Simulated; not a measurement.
## Mo_B in BP (F-43m), charge −1

Aim: the structure, spin and electronic states of Mo_B in BP (F-43m) with charge −1. The model is a cell of 54 host atoms with 1 B taken out and 1 Mo put in.

Method: plane-wave PAW DFT, r2SCAN; relaxation and single points of a defect supercell at fixed charge in a uniform background.

**1. The structure**

The cell holds 54 atoms: 26 B, 27 P and 1 Mo. Its edges and angles: a = 9.623 Å, b = 9.623 Å, c = 9.623 Å, α = 60.0°, β = 60.0°, γ = 60.0°. It derives from BP (space group F-43m). Nearest the centre at fractional (0.667, 0.333, 0.667): Mo47 at 0.00 Å, P22 at 1.96 Å, P40 at 1.96 Å, P24 at 1.96 Å, P28 at 1.96 Å, B41 at 3.21 Å, B35 at 3.21 Å, B29 at 3.21 Å. The cell carries charge −1.

The host's dielectric constants go in as inputs: 9.31 for the electrons alone, 9.42 with the ions, computed on the host (DFPT, PBEsol, on the r2SCAN cell), and a cell off the functional's own equilibrium shifts the ionic part.

The cell's shortest repeat is 9.6 Å.

The total moment is held at 2 μB.

**2. Relaxation, r2SCAN**

Random displacements of about 0.05 Å break the site symmetry at the start, so that the relaxation can reach a distorted minimum if there is one. Forces are taken on a 2×2×2 shifted mesh. The cell holds 1 electron more than the neutral one, with a uniform background that keeps it neutral on the whole. The moment is locked at 2 μB to get this spin state; other moments, where tried, are runs of their own.

Input file qm1_M2.relax/input.yaml:

```yaml
crystal:
  lattice:
    - [0.0, 6.80455623, 6.80455623]
    - [6.80455623, 0.0, 6.80455623]
    - [6.80455623, 6.80455623, 0.0]
  atoms:
    - { symbol: B, position: [0.0, 0.0, 0.0] }
    - { symbol: P, position: [0.25, 0.25, 0.25] }
    - { symbol: B, position: [0.0, 0.0, 0.33333333] }
    - { symbol: P, position: [0.25, 0.25, 0.58333333] }
    - { symbol: B, position: [0.0, 0.0, 0.66666667] }
    - { symbol: P, position: [0.25, 0.25, 0.91666667] }
    - { symbol: B, position: [0.0, 0.33333333, 0.0] }
    - { symbol: P, position: [0.25, 0.58333333, 0.25] }
    - { symbol: B, position: [0.0, 0.33333333, 0.33333333] }
    - { symbol: P, position: [0.25, 0.58333333, 0.58333333] }
    - { symbol: B, position: [0.0, 0.33333333, 0.66666667] }
    - { symbol: P, position: [0.25, 0.58333333, 0.91666667] }
    - { symbol: B, position: [0.0, 0.66666667, 0.0] }
    - { symbol: P, position: [0.25, 0.91666667, 0.25] }
    - { symbol: B, position: [0.0, 0.66666667, 0.33333333] }
    - { symbol: P, position: [0.25, 0.91666667, 0.58333333] }
    - { symbol: B, position: [0.0, 0.66666667, 0.66666667] }
    - { symbol: P, position: [0.25, 0.91666667, 0.91666667] }
    - { symbol: B, position: [0.33333333, 0.0, 0.0] }
    - { symbol: P, position: [0.58333333, 0.25, 0.25] }
    - { symbol: B, position: [0.33333333, 0.0, 0.33333333] }
    - { symbol: P, position: [0.58333333, 0.25, 0.58333333] }
    - { symbol: B, position: [0.33333333, 0.0, 0.66666667] }
    - { symbol: P, position: [0.58333333, 0.25, 0.91666667] }
    - { symbol: B, position: [0.33333333, 0.33333333, 0.0] }
    - { symbol: P, position: [0.58333333, 0.58333333, 0.25] }
    - { symbol: B, position: [0.33333333, 0.33333333, 0.33333333] }
    - { symbol: P, position: [0.58333333, 0.58333333, 0.58333333] }
    - { symbol: B, position: [0.33333333, 0.33333333, 0.66666667] }
    - { symbol: P, position: [0.58333333, 0.58333333, 0.91666667] }
    - { symbol: B, position: [0.33333333, 0.66666667, 0.0] }
    - { symbol: P, position: [0.58333333, 0.91666667, 0.25] }
    - { symbol: B, position: [0.33333333, 0.66666667, 0.33333333] }
    - { symbol: P, position: [0.58333333, 0.91666667, 0.58333333] }
    - { symbol: B, position: [0.33333333, 0.66666667, 0.66666667] }
    - { symbol: P, position: [0.58333333, 0.91666667, 0.91666667] }
    - { symbol: B, position: [0.66666667, 0.0, 0.0] }
    - { symbol: P, position: [0.91666667, 0.25, 0.25] }
    - { symbol: B, position: [0.66666667, 0.0, 0.33333333] }
    - { symbol: P, position: [0.91666667, 0.25, 0.58333333] }
    - { symbol: B, position: [0.66666667, 0.0, 0.66666667] }
    - { symbol: P, position: [0.91666667, 0.25, 0.91666667] }
    - { symbol: B, position: [0.66666667, 0.33333333, 0.0] }
    - { symbol: P, position: [0.91666667, 0.58333333, 0.25] }
    - { symbol: B, position: [0.66666667, 0.33333333, 0.33333333] }
    - { symbol: P, position: [0.91666667, 0.58333333, 0.58333333] }
    - { symbol: Mo, position: [0.66666667, 0.33333333, 0.66666667], spin: 2.0 }
    - { symbol: P, position: [0.91666667, 0.58333333, 0.91666667] }
    - { symbol: B, position: [0.66666667, 0.66666667, 0.0] }
    - { symbol: P, position: [0.91666667, 0.91666667, 0.25] }
    - { symbol: B, position: [0.66666667, 0.66666667, 0.33333333] }
    - { symbol: P, position: [0.91666667, 0.91666667, 0.58333333] }
    - { symbol: B, position: [0.66666667, 0.66666667, 0.66666667] }
    - { symbol: P, position: [0.91666667, 0.91666667, 0.91666667] }
  host:
    repeats: [3, 3, 3]
    atoms:
      - { symbol: B, position: [0.0, 0.0, 0.0] }
      - { symbol: P, position: [0.75, 0.75, 0.75] }
total_charge: -1
basis:
  ecutwfc: 500
  xc_grid: 2
hamiltonian:
  xc: r2scan
  pseudopotentials: { kind: paw, paw: { folder: soft_1 } }
kpoints:
  mp_grid: { grid: [2, 2, 2], shift: [0.5, 0.5, 0.5] }
magnetization:
  spin_polarized: true
  initial_magnetization: 2
  spin_locking: { lock_magnetization: hard }
scf:
  occupations: { method: fixed }
  max_iter: 100
output:
  forces: true
  charged_corrections:
    epsilon: 9.31
    static_epsilon: 9.42
    defect_position: [0.666667, 0.333333, 0.666667]
relax:
  f_tol: 0.02
  max_steps: 80
  random_displacement: { amplitude: 0.05, seed: 266 }
checkpoint:
  write: "../qm1_M2.relax.run"
  compress: false
  write_wavefunctions: true
  write_every: 100000
```

Launch:

```console
$ dft run input.yaml --threads 4 --pin off --max-ram 7536MiB --backend cpu --events-out ev --progress --plain --runs-dir out
```

Numbers of over 12 decimals in the logs are rounded to 6 here.

What it wrote:

```text
[... repeated set-up lines and file paths are left out, and long positions are rounded to six places ...]
Warning: This run holds its total moment fixed (magnetization.spin_locking.lock_magnetization: hard) and mixes its density by anderson or broyden (scf.mixing.algorithm, typed or taken by auto). [...]
Engine: dft, aarch64-unknown-linux-gnu
Pseudopotentials: kind: paw
Pseudopotential: B, paw, valence charge 3, recommended cutoff 500 eV (meta_gga), soft_1/B.paw
Pseudopotential: P, paw, valence charge 5, recommended cutoff 500 eV (meta_gga), soft_1/P.paw
Pseudopotential: Mo, paw, valence charge 14, recommended cutoff 500 eV (meta_gga), soft_1/Mo.paw
Functional definition: r2SCAN
  parameter k0 = 0.174
  parameter k1 = 0.065
  parameter a1 = 4.9479
  exchange = r2scan_x(k0 = k0, k1 = k1, a1 = a1)
  correlation = r2scan_c
Crystal: 54 atoms, lattice volume = 630.129 Å³
Basis set: ecut = 500 eV, 16049 PW (Γ), exchange–correlation on 144×144×144 points (8 copies of the dense FFT grid, shifted against one another)
Bands: 169, of which v1, the nominal top of the filled ones, is band 114 counted from 1 (113 counted from 0)
Symmetry: 1 space group operations
k-points: 4 of 8 (time reversal used)
Non-local potential: B, projectors of the file, l = 0: 2, l = 1: 2, l = 2: 1
Non-local potential: P, projectors of the file, l = 0: 2, l = 1: 2, l = 2: 1
Non-local potential: Mo, projectors of the file, l = 0: 3, l = 1: 2, l = 2: 2, l = 3: 1
PAW form: soft (Blöchl's): semilocal exchange-correlation on the pseudo side does not see the compensation charge
PAW frozen core: B, regenerated for the run's functional (the file was generated under x = pbe(κ = 0.804, μ = 0.219515), c = pbe(β = 0.066725))
PAW frozen core: P, regenerated for the run's functional (the file was generated under x = pbe(κ = 0.804, μ = 0.219515), c = pbe(β = 0.066725))
PAW frozen core: Mo, regenerated for the run's functional (the file was generated under x = pbe(κ = 0.804, μ = 0.219515), c = pbe(β = 0.066725))
PAW one-centre angular grid: B, 302 points (default); XC on 223 of its mesh's 2233 points in the sphere
PAW one-centre angular grid: P, 302 points (default); XC on 160 Gauss nodes
PAW one-centre angular grid: Mo, 590 points (default); XC on 160 Gauss nodes
Initial density: superposition of atomic densities (chi_scale 0.1, normalization cell)
Starting moments: Σ|m| = 2 μB on 1 of 54 sites
Initial wavefunctions: pseudopotential atomic-orbital guess
Functional: x = r2scan, c = r2scan; τ floored in thin density (d = 2e-4 eV/Å³)
SCF iter   1: F=—  HF=-29547.906753 eV  |F-HF|=—  |Δ(HF+E_count)|=         —  Δρ=4.40e-2 (↑4.40e-2 ↓4.33e-2)  dr2=4.77e1  dr2_τ=1.49e0  dr2_m=7.68e-1  M=2.000 μB ∫|m|=2.017 μB  β_m=1.20  ethr=3.10e-3  ⟨swp⟩=6.6  Hψ=5267  notcnv=0  defer=407
preconditioner: auto → Resta (q_TF=auto, 2.303 Å⁻¹)  ε∞=4.6  [insulator: Δε(μ)=0.313 eV  Ē_g=11.551 eV  n_scr=136 (ndim 8)  ℏωp=21.9 eV  f_vac=0.000  ε∞_Penn≈4.6]
spin=Collinear: Resta preconditioning applied to the charge; magnetization (m = ρ↑ − ρ↓) channel mixes plain (no charge-response kernel on spin).
SCF iter   2: F=—  HF=-29542.315867 eV  |F-HF|=—  |Δ(HF+E_count)|=    5.59e0  Δρ=2.93e-2 (↑2.93e-2 ↓2.93e-2)  dr2=2.17e1  dr2_τ=5.35e-2  dr2_m=2.56e-3  M=2.000 μB ∫|m|=2.052 μB  β_m=1.20  ethr=3.10e-3  ⟨swp⟩=2.0  Hψ=2212  notcnv=0  defer=412  κ⁻¹=1.0e0(r=1)
SCF iter   3: F=—  HF=-29539.323035 eV  |F-HF|=—  |Δ(HF+E_count)|=    2.99e0  Δρ=1.15e-2 (↑1.15e-2 ↓1.14e-2)  dr2=2.97e0  dr2_τ=1.53e-2  dr2_m=1.01e-2  M=2.000 μB ∫|m|=2.096 μB  β_m=1.20  ethr=3.10e-3  ⟨swp⟩=2.9  Hψ=1904  notcnv=0  defer=422  κ⁻¹=1.0e-1(r=2)
SCF iter   4: F=—  HF=-29539.179801 eV  |F-HF|=—  |Δ(HF+E_count)|=   1.43e-1  Δρ=5.16e-3 (↑5.16e-3 ↓5.15e-3)  dr2=6.96e-1  dr2_τ=2.26e-3  dr2_m=5.67e-4  M=2.000 μB ∫|m|=2.074 μB  β_m=1.20  ethr=1.30e-3  ⟨swp⟩=3.0  Hψ=2215  notcnv=0  defer=423  κ⁻¹=8.6e-3(r=3)
SCF iter   5: F=—  HF=-29539.151848 eV  |F-HF|=—  |Δ(HF+E_count)|=   2.80e-2  Δρ=1.26e-3 (↑1.20e-3 ↓1.26e-3)  dr2=3.44e-2  dr2_τ=4.00e-4  dr2_m=6.60e-4  M=2.000 μB ∫|m|=2.051 μB  β_m=1.20  ethr=3.05e-4  ⟨swp⟩=3.0  Hψ=1867  notcnv=0  defer=424  κ⁻¹=1.4e-3(r=4)
SCF iter   6: F=—  HF=-29539.159992 eV  |F-HF|=—  |Δ(HF+E_count)|=   8.14e-3  Δρ=7.60e-4 (↑7.57e-4 ↓7.60e-4)  dr2=8.83e-3  dr2_τ=2.22e-4  dr2_m=3.43e-5  M=2.000 μB ∫|m|=2.055 μB  β_m=1.20  ethr=1.51e-5  ⟨swp⟩=3.8  Hψ=1954  notcnv=0  defer=424  κ⁻¹=2.3e-4(r=5)
SCF iter   7: F=—  HF=-29539.162771 eV  |F-HF|=—  |Δ(HF+E_count)|=   2.78e-3  Δρ=4.08e-4 (↑4.08e-4 ↓4.02e-4)  dr2=2.04e-3  dr2_τ=6.16e-5  dr2_m=5.94e-6  M=2.000 μB ∫|m|=2.062 μB  β_m=1.20  ethr=3.87e-6  ⟨swp⟩=3.0  Hψ=2276  notcnv=0  defer=424  κ⁻¹=4.1e-5(r=6)
SCF iter   8: F=—  HF=-29539.164037 eV  |F-HF|=—  |Δ(HF+E_count)|=   1.27e-3  Δρ=1.37e-4 (↑1.35e-4 ↓1.37e-4)  dr2=2.62e-4  dr2_τ=4.14e-6  dr2_m=2.27e-6  M=2.000 μB ∫|m|=2.061 μB  β_m=1.20  ethr=8.95e-7  ⟨swp⟩=2.9  Hψ=1830  notcnv=0  defer=424  κ⁻¹=5.5e-6(r=7)
SCF iter   9: F=—  HF=-29539.164194 eV  |F-HF|=—  |Δ(HF+E_count)|=   1.57e-4  Δρ=4.80e-5 (↑4.69e-5 ↓4.80e-5)  dr2=4.15e-5  dr2_τ=3.00e-7  dr2_m=3.60e-7  M=2.000 μB ∫|m|=2.060 μB  β_m=1.20  ethr=1.15e-7  ⟨swp⟩=2.9  Hψ=1937  notcnv=0  defer=424  κ⁻¹=1.5e-6(r=8)
SCF iter  10: F=—  HF=-29539.164205 eV  |F-HF|=—  |Δ(HF+E_count)|=   1.09e-5  Δρ=1.75e-5 (↑1.75e-5 ↓1.53e-5)  dr2=4.57e-6  dr2_τ=1.07e-7  dr2_m=7.92e-8  M=2.000 μB ∫|m|=2.060 μB  β_m=1.20  ethr=4.39e-9  ⟨swp⟩=5.0  Hψ=3810  notcnv=0  κ⁻¹=2.4e-7(r=8)
SCF iter  11: F=-29539.164204 eV  HF=-29539.164204 eV  |F-HF|=4.07e-7  |Δ(HF+E_count)|=   9.32e-7  Δρ=8.00e-6 (↑8.00e-6 ↓6.27e-6)  dr2=7.45e-7  dr2_τ=4.22e-8  dr2_m=4.33e-8  M=2.000 μB ∫|m|=2.060 μB  ethr=2.00e-9  ⟨swp⟩=3.9  Hψ=3255  notcnv=0
SCF 1 converged in 11 iterations: F = -29539.164204 eV  dr2 = 7.45e-7
  greatest PAW one-centre occupation: 1.000 electrons in one spin orbital (limit 2), on the Mo atom at site 46 (counted from 0), in its partial waves of l = 1
relax step   1: F+E_penalty+E_count = -29539.16420388 eV  Δ(F+E_penalty+E_count) = +0.000e0 eV  max|allowed force component| = 6.481e0 eV/Å  Δτ_max = 0.0000 Å  (11 SCF iters, dr2 threshold 1.00e-5 eV, accepted)
[... the SCF cycles and remarks between the steps are left out from here to the last step ...]
relax step   2: F+E_penalty+E_count = -29544.26771704 eV  Δ(F+E_penalty+E_count) = -5.104e0 eV  max|allowed force component| = 1.735e0 eV/Å  Δτ_max = 0.1949 Å  (8 SCF iters, dr2 threshold 1.00e-4 eV, accepted)
relax step   3: F+E_penalty+E_count = -29545.09726764 eV  Δ(F+E_penalty+E_count) = -8.296e-1 eV  max|allowed force component| = 2.625e-1 eV/Å  Δτ_max = 0.1027 Å  (7 SCF iters, dr2 threshold 1.00e-4 eV, accepted)
relax step   4: F+E_penalty+E_count = -29545.11010790 eV  Δ(F+E_penalty+E_count) = -1.284e-2 eV  max|allowed force component| = 4.371e-2 eV/Å  Δτ_max = 0.0137 Å  (6 SCF iters, dr2 threshold 4.31e-6 eV, accepted)
SCF iter   1: F=—  HF=-29545.109813 eV  |F-HF|=—  |Δ(HF+E_count)|=         —  Δρ=2.11e-4 (↑2.11e-4 ↓1.82e-4)  dr2=4.31e-4  dr2_τ=5.76e-4  dr2_m=1.05e-4  M=2.000 μB ∫|m|=2.107 μB  β_m=1.20  ethr=3.24e-6  ⟨swp⟩=5.1  Hψ=2724  notcnv=0  defer=424
SCF iter   2: F=—  HF=-29545.111096 eV  |F-HF|=—  |Δ(HF+E_count)|=   1.28e-3  Δρ=1.09e-4 (↑1.09e-4 ↓1.07e-4)  dr2=1.89e-4  dr2_τ=2.34e-6  dr2_m=2.02e-6  M=2.000 μB ∫|m|=2.107 μB  β_m=1.20  ethr=1.89e-7  ⟨swp⟩=3.0  Hψ=2364  notcnv=0  defer=424  κ⁻¹=1.0e0(r=1)
SCF iter   3: F=—  HF=-29545.111107 eV  |F-HF|=—  |Δ(HF+E_count)|=   1.12e-5  Δρ=7.78e-5 (↑7.53e-5 ↓7.78e-5)  dr2=9.07e-5  dr2_τ=9.83e-7  dr2_m=1.85e-7  M=2.000 μB ∫|m|=2.107 μB  β_m=1.20  ethr=8.28e-8  ⟨swp⟩=2.0  Hψ=1420  notcnv=0  defer=424  κ⁻¹=2.9e-2(r=2)
SCF iter   4: F=—  HF=-29545.110876 eV  |F-HF|=—  |Δ(HF+E_count)|=   2.31e-4  Δρ=2.41e-5 (↑2.31e-5 ↓2.41e-5)  dr2=8.45e-6  dr2_τ=1.30e-7  dr2_m=6.50e-8  M=2.000 μB ∫|m|=2.106 μB  β_m=1.20  ethr=3.98e-8  ⟨swp⟩=2.0  Hψ=1869  notcnv=0  defer=424  κ⁻¹=4.3e-3(r=3)
SCF iter   5: F=—  HF=-29545.110878 eV  |F-HF|=—  |Δ(HF+E_count)|=   2.10e-6  Δρ=1.19e-5 (↑1.19e-5 ↓1.16e-5)  dr2=2.59e-6  dr2_τ=1.95e-8  dr2_m=1.03e-8  M=2.000 μB ∫|m|=2.106 μB  β_m=1.20  ethr=3.71e-9  ⟨swp⟩=2.4  Hψ=1872  notcnv=0  defer=424  κ⁻¹=1.4e-3(r=4)
SCF iter   6: F=—  HF=-29545.110879 eV  |F-HF|=—  |Δ(HF+E_count)|=   6.48e-7  Δρ=4.00e-6 (↑4.00e-6 ↓3.61e-6)  dr2=2.38e-7  dr2_τ=2.89e-9  dr2_m=7.14e-9  M=2.000 μB ∫|m|=2.106 μB  β_m=1.20  ethr=1.14e-9  ⟨swp⟩=2.0  Hψ=1869  notcnv=0  defer=424  κ⁻¹=1.4e-4(r=5)
SCF iter   7: F=-29545.110879 eV  HF=-29545.110879 eV  |F-HF|=2.90e-8  |Δ(HF+E_count)|=   1.21e-7  Δρ=2.27e-6 (↑2.27e-6 ↓2.18e-6)  dr2=8.18e-8  dr2_τ=8.97e-10  dr2_m=7.66e-10  M=2.000 μB ∫|m|=2.106 μB  ethr=4.39e-11  ⟨swp⟩=5.0  Hψ=3647  notcnv=0
SCF 5 converged in 7 iterations: F = -29545.110879 eV  dr2 = 8.18e-8
relax step   5: F+E_penalty+E_count = -29545.11087870 eV  Δ(F+E_penalty+E_count) = -7.708e-4 eV  max|allowed force component| = 1.982e-2 eV/Å  Δτ_max = 0.0054 Å  (7 SCF iters, accepted)
NSCF: frozen V_eff on 4 k-points
the band table was solved once a step of the walk had ended and its energy, with any forces and stress, was formed, with the checks that follow a solve (8241 applications of the Hamiltonian). They found nothing against the state; [...]
iter 1 solved again at ethr=3.59e-11 eV; its pass at ethr=3.10e-3 eV (dr2=8.19e-8 eV) is discarded
SCF iter   1: F=—  HF=-29545.110879 eV  |F-HF|=—  |Δ(HF+E_count)|=         —  Δρ=2.27e-6 (↑2.27e-6 ↓2.18e-6)  dr2=8.19e-8  dr2_τ=8.97e-10  dr2_m=7.65e-10  M=2.000 μB ∫|m|=2.106 μB  β_m=1.20  ethr=3.59e-11  ⟨swp⟩=1.0  Hψ=3776  notcnv=0
SCF iter   2: F=-29545.110879 eV  HF=-29545.110879 eV  |F-HF|=2.09e-8  |Δ(HF+E_count)|=   1.79e-8  Δρ=1.66e-6 (↑1.66e-6 ↓1.61e-6)  dr2=4.43e-8  dr2_τ=4.51e-10  dr2_m=1.33e-10  M=2.000 μB ∫|m|=2.106 μB  ethr=3.59e-11  ⟨swp⟩=4.0  Hψ=3221  notcnv=0
SCF 6 converged in 2 iterations: F = -29545.110879 eV  dr2 = 4.43e-8
NSCF: frozen V_eff on 4 k-points
the band table was solved once a step of the walk had ended and its energy, with any forces and stress, was formed, with the checks that follow a solve (4997 applications of the Hamiltonian). They found nothing against the state; [...]
SCF converged after 2 iterations
Stability not checked: this state was not tested for a lower state beside it, because the mixer in use, unlike msr1, does not test its closes by its own steps (another_mixer; see scf.mixing.algorithm and scf.lower_state_search)
Magnetization: 2.0000 μB (115.0000 up, 113.0000 down)
Absolute magnetization: 2.1088 μB (∫|ρ↑−ρ↓|, with the PAW one-centre terms)
Spin contamination: 0.0327 ħ² per cell (⟨S²⟩ above its minimum at these occupations)
Per-site moments (μB) at R_I (Å): [(0.00153062, 0.809440), (0.013417, 0.796323), (0.00243142, 0.809039), [... 51 left out ...]
Free energy (F): -29545.110879 eV
Harris-Foulkes:  -29545.110879 eV  (|F-HF|=2.09e-8)
Internal energy: -29545.110879 eV  (E = F + TS)
E sigma→0 (E₀):  -29545.110879 eV
Fermi energy:    10.998452 (↑ 11.412019, ↓ 10.584886) eV
--- Per-component energies (eV) ---
  E_band       = 391.534826
  E_kinetic    = 3682.251229
  E_local      = -3271.667695  (includes V_loc(G=0)·N_el)
  E_nonlocal   = 1201.411794
  E_hartree    = 1123.333905
  E_xc         = -2899.814308
  E_vxc        = -3176.039362  (∫ρ·V_xc dr)
  E_paw        = -20585.346950  (= ΣΔE_a)
  E_vpaw       = -440.743496  (= ΣTr[D̂ρ^β])
  E_aug_tail   = 0.000030  (compensation charges beyond the density's cutoff)
  E_vtau       = 149.654361  (kinetic-family band-sum trace: ∫τ·v_τ [+ j·A + Jᵃ·Aᵃ] dr)
  E_ewald      = -8792.125444
  E_core_change = -3.153439  (= ΣΔE_core)
  E_smearing   = -0.000000  (= −TS)
  E_closure    = 0.000000  (closes the sum)
  E_deformation_potential = -16.744675  (in the stress; not in F)
  Σ components = -29545.110879   (vs F -29545.110879, Δ=0.00e0)
--- Forces (eV/Å), atoms counted from 1 ---
  atom   1  B      0.00258862    -0.00059386    -0.00129360
  atom   2  P      0.00068575     0.00037879     0.00278843
  [... 19 atoms left out ...]
  atom  22  P      0.00767662     0.01023697     0.00048596
  [... 1 atom left out ...]
  atom  24  P     -0.01182695     0.00147134    -0.00615851
  atom  25  B     -0.00175711     0.00447895    -0.00129198
  [... 2 atoms left out ...]
  atom  28  P      0.01495142    -0.00667551     0.01069112
  atom  29  B     -0.00870604    -0.00382022    -0.00587559
  [... 5 atoms left out ...]
  atom  35  B     -0.00448195     0.00223432    -0.00728337
  [... 4 atoms left out ...]
  atom  40  P     -0.01290657     0.01314415    -0.00759653
  atom  41  B     -0.00041454    -0.00452348    -0.00327488
  [... 3 atoms left out ...]
  atom  45  B     -0.00295366    -0.00446927    -0.00454741
  [... 1 atom left out ...]
  atom  47  Mo     0.00756365    -0.01295285     0.01994146
  [... 7 atoms left out ...]
  max |Σ_I F_I| component: 3.68e-3 eV/Å
--- Charged-cell corrections in eV (Makov–Payne, q = -1.000 e, ε = 9.420) ---
  F (periodic)     = -29545.110879  (uncorrected; the corrections below are reported, never added to it)
  E_corr1          = +0.257494  (monopole, q²α_M/2εL)
  F Makov-Payne    = -29544.853385  (F + E_corr1; no measured alignment; for a localised charge, not one spread in a band: unchecked)
  no potential alignment in this run, which stands beside a crystal: run the host's input off dft write-host-input, and read the two finished runs by dft place-levels (neither reads a slab, a wire or a sheet, whose cell leaves a vacuum)
--- Band table (eV; the first three rows and the last of 8) ---
  k-point 0 ↑: bands = ["-51.6048", "-25.4052", "-25.3745", "-25.0802", [... 161 left out ...] "16.3906", "16.4196", "16.4573", "16.7368"]
  k-point 1 ↑: bands = ["-51.6048", "-25.4052", "-25.3745", "-25.0802", [... 161 left out ...] "15.9795", "16.0852", "16.1674", "16.2374"]
  [... further k-points left out ...]
--- Relaxed structure (5 steps of the walk, 5 accepted, 0 SCFs on fresh bases) ---
  F+E_penalty+E_count = -29545.11087870 eV   max|allowed force component| = 1.982e-2 eV/Å
  atoms:
    - { symbol: B, position: [-0.000888, 0.000238, 0.000598] }
    - { symbol: P, position: [0.247975, 0.250723, 0.249988] }
    [... 19 atoms left out ...]
    - { symbol: P, position: [0.572407, 0.240721, 0.573971] }
    [... 1 atom left out ...]
    - { symbol: P, position: [0.570823, 0.238910, 0.951375] }
    - { symbol: B, position: [0.327854, 0.333915, 0.004258] }
    [... 2 atoms left out ...]
    - { symbol: P, position: [0.571562, 0.616135, 0.572653] }
    - { symbol: B, position: [0.328303, 0.333652, 0.666847] }
    [... 5 atoms left out ...]
    - { symbol: B, position: [0.328223, 0.670865, 0.667015] }
    [... 4 atoms left out ...]
    - { symbol: P, position: [0.948337, 0.239916, 0.572980] }
    - { symbol: B, position: [0.665347, -0.003398, 0.667644] }
    [... 3 atoms left out ...]
    - { symbol: B, position: [0.665349, 0.334405, 0.330014] }
    [... 1 atom left out ...]
    - { symbol: Mo, position: [0.666143, 0.333817, 0.669265] }
    [... 7 atoms left out ...]
```

Wall time 6.1 min (4 threads of Arm Neoverse V1, shared host); peak memory 3.7 GiB.

Relaxation path:

```csv
step,energy less that of the first step (eV),largest force component (eV/Å)
1,0.0000,6.4807
2,-5.1035,1.7351
3,-5.9331,0.2625
4,-5.9459,0.0437
5,-5.9467,0.0198
```

The atoms that moved most (Å, from the sites as typed, ahead of the random displacement, the mean shift of all atoms taken out):

```csv
atom,dx,dy,dz,length
P24,0.154,0.155,-0.157,0.268
P40,-0.146,0.149,0.151,0.257
P28,0.143,-0.149,0.147,0.254
P22,-0.134,-0.135,-0.134,0.232
B11,-0.002,0.035,0.036,0.050
B37,0.001,0.033,-0.032,0.046
B51,0.002,-0.031,0.031,0.044
B43,0.027,0.033,0.005,0.044
```

The largest force component ends at 0.0198 eV/Å, within the tolerance of 0.02 eV/Å. The energy fell by 5.95 eV, counted from the randomly displaced start.

Neighbours of Mo47 at the end:

```csv
atom,distance (Å)
P24,2.217
P22,2.217
P40,2.217
P28,2.218
B43,3.228
B53,3.236
B25,3.240
B5,3.242
B11,3.243
B37,3.243
B35,3.248
B9,3.251
B41,3.257
B51,3.262
B29,3.264
B45,3.266
```

(Part 1 of 2 ends here.)

[Logs are printed without paths, hosts, clocks, repeated set-up lines and the standing remarks that a program may print on its own settings, such as how far it seeks lower states.]

[Hosts, paths, dates, database ids (printed as entryN), source tags and the programs' standing remarks are cut or masked in the printed files.]

[A defect's name tells the site on which it was built; relaxed atoms can leave that site.]

[For some hosts the program warned that the k-mesh of the response run may be too coarse for force constants and the static dielectric constant; such warnings are not shown here.]
